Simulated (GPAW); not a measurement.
Consider Li2HN (R3m).

```xyz
4
Lattice="1.8016 1.0401 3.0323 -1.8016 1.0401 3.0323 0.0000 -2.0803 3.0323" Properties=species:S:1:pos:R:3 pbc="T T T"
N     0.0000    0.0000    0.2272
Li    0.0000    0.0000    2.2993
Li    0.0000    0.0000    6.5298
H     0.0000    0.0000    8.2918
```

Absorber: atom 1, with 1 H at 1.03 Å, 1 Li at 2.07 Å, 3 Li at 2.09 Å and 3 Li at 2.29 Å (distorted cubic, site symmetry 3m). Method: GPAW, LDA, full core hole (charged cell), 16-atom cell with 5.1 Å between holes, 5×5×5 k points, dipole transitions, Gaussian full width 0.9 eV up to 4 eV, rising linearly to 3.5 eV at 25 eV.

Question: Where do the maxima of the N K edge fall?

Main maxima up to 24 eV above the zero (height): 1.4 eV (1.90), 4.3 eV (1.98), 6.4 eV (2.03) and 15.3 eV (1.22). A K edge sees empty p states on the absorber. The total-energy difference plus the lowest empty eigenvalue puts the zero at 401.24 eV. One term is added: -7.76 eV, since the hole is spin-paired here and a spin-polarised one costs that much less in the free atom (computed apart). The photon energy is then 393.48 eV. The functional and the charged cell's background leave an error in such absolute values: in the free atom LDA prices this hole 3.5 eV below PBE (computed apart), and PBE is itself good to a few eV.

The N K spectrum (energy from the lowest empty level; intensity scaled to a mean of 1 over the first 20 eV; polarised curves are means over the symmetry-equivalent atoms):

```tsv
E (eV)	isotropic	ε ⊥ c	ε ∥ c
-2.00	0.00	0.00	0.00
-1.25	0.00	0.00	0.00
-0.50	0.01	0.00	0.03
0.25	0.27	0.04	0.73
1.00	1.50	0.16	4.17
1.75	1.47	0.36	3.68
2.50	0.73	0.49	1.22
3.25	0.63	0.51	0.86
4.00	1.74	1.55	2.12
4.75	1.40	1.39	1.43
5.50	1.55	1.69	1.26
6.25	2.00	2.45	1.11
7.00	1.85	2.40	0.74
7.75	1.20	1.48	0.65
8.50	0.66	0.71	0.57
9.25	0.58	0.59	0.56
10.00	0.53	0.51	0.58
10.75	0.43	0.39	0.53
11.50	0.48	0.43	0.58
12.25	0.61	0.54	0.74
13.00	0.77	0.63	1.06
13.75	0.98	0.73	1.48
14.50	1.15	0.81	1.83
15.25	1.22	0.81	2.04
16.00	1.17	0.80	1.92
16.75	1.03	0.82	1.44
17.50	0.85	0.83	0.89
18.25	0.69	0.76	0.56
19.00	0.61	0.66	0.51
19.75	0.59	0.59	0.61
20.50	0.59	0.54	0.69
21.25	0.56	0.50	0.68
22.00	0.52	0.47	0.61
22.75	0.49	0.46	0.53
23.50	0.47	0.47	0.48
24.25	0.46	0.47	0.43
25.00	0.45	0.47	0.40
25.75	0.45	0.47	0.39
26.50	0.45	0.48	0.39
27.25	0.46	0.49	0.39
28.00	0.47	0.50	0.40
28.75	0.47	0.50	0.41
29.50	0.48	0.51	0.41
30.25	0.49	0.53	0.40
31.00	0.50	0.55	0.40
31.75	0.51	0.56	0.41
```

The holes are only 5.1 Å apart, so the shape is probably not converged with cell size; no larger cell was run here. The mesh is coarse (0.24 Å⁻¹ between points), so small maxima may be mesh ripples. The structure is a computed Materials Project entry and may be a hypothetical form.

What the underlying runs cost (GPAW, LDA, Li2HN, cutoff 500 eV), all on 4 MPI ranks of Intel Xeon Platinum 8488C (Sapphire Rapids), shared host:

| run | atoms | k-mesh | spectrum's k-mesh | empty bands | core hole | wall time |
| --- | --- | --- | --- | --- | --- | --- |
| SCF | 4 | 8×8×8 | – | – | – | 8.9 s |
| core-level spectrum | 16 | 4×4×4 | 5×5×5 | 84 | FCH | 47 s |

[Banner, clock and machine lines of the logs are left out without a mark of their own.]

[Logs are printed without paths, hosts, clocks, repeated set-up lines and the standing remarks that a program may print on its own settings, such as how far it seeks lower states.]

[Hosts, paths, dates, database ids (printed as entryN), source tags and the programs' standing remarks are cut or masked in the printed files.]

[Lists of maxima count a maximum above −3 eV only where it reaches 4 % of the highest in the window and stands out from its surroundings by 2 % of it (1.5 % where it reaches 55 %); shoulders and weaker maxima are passed over, and of the rest the first, up to two pre-edge ones and the few strongest are named.]
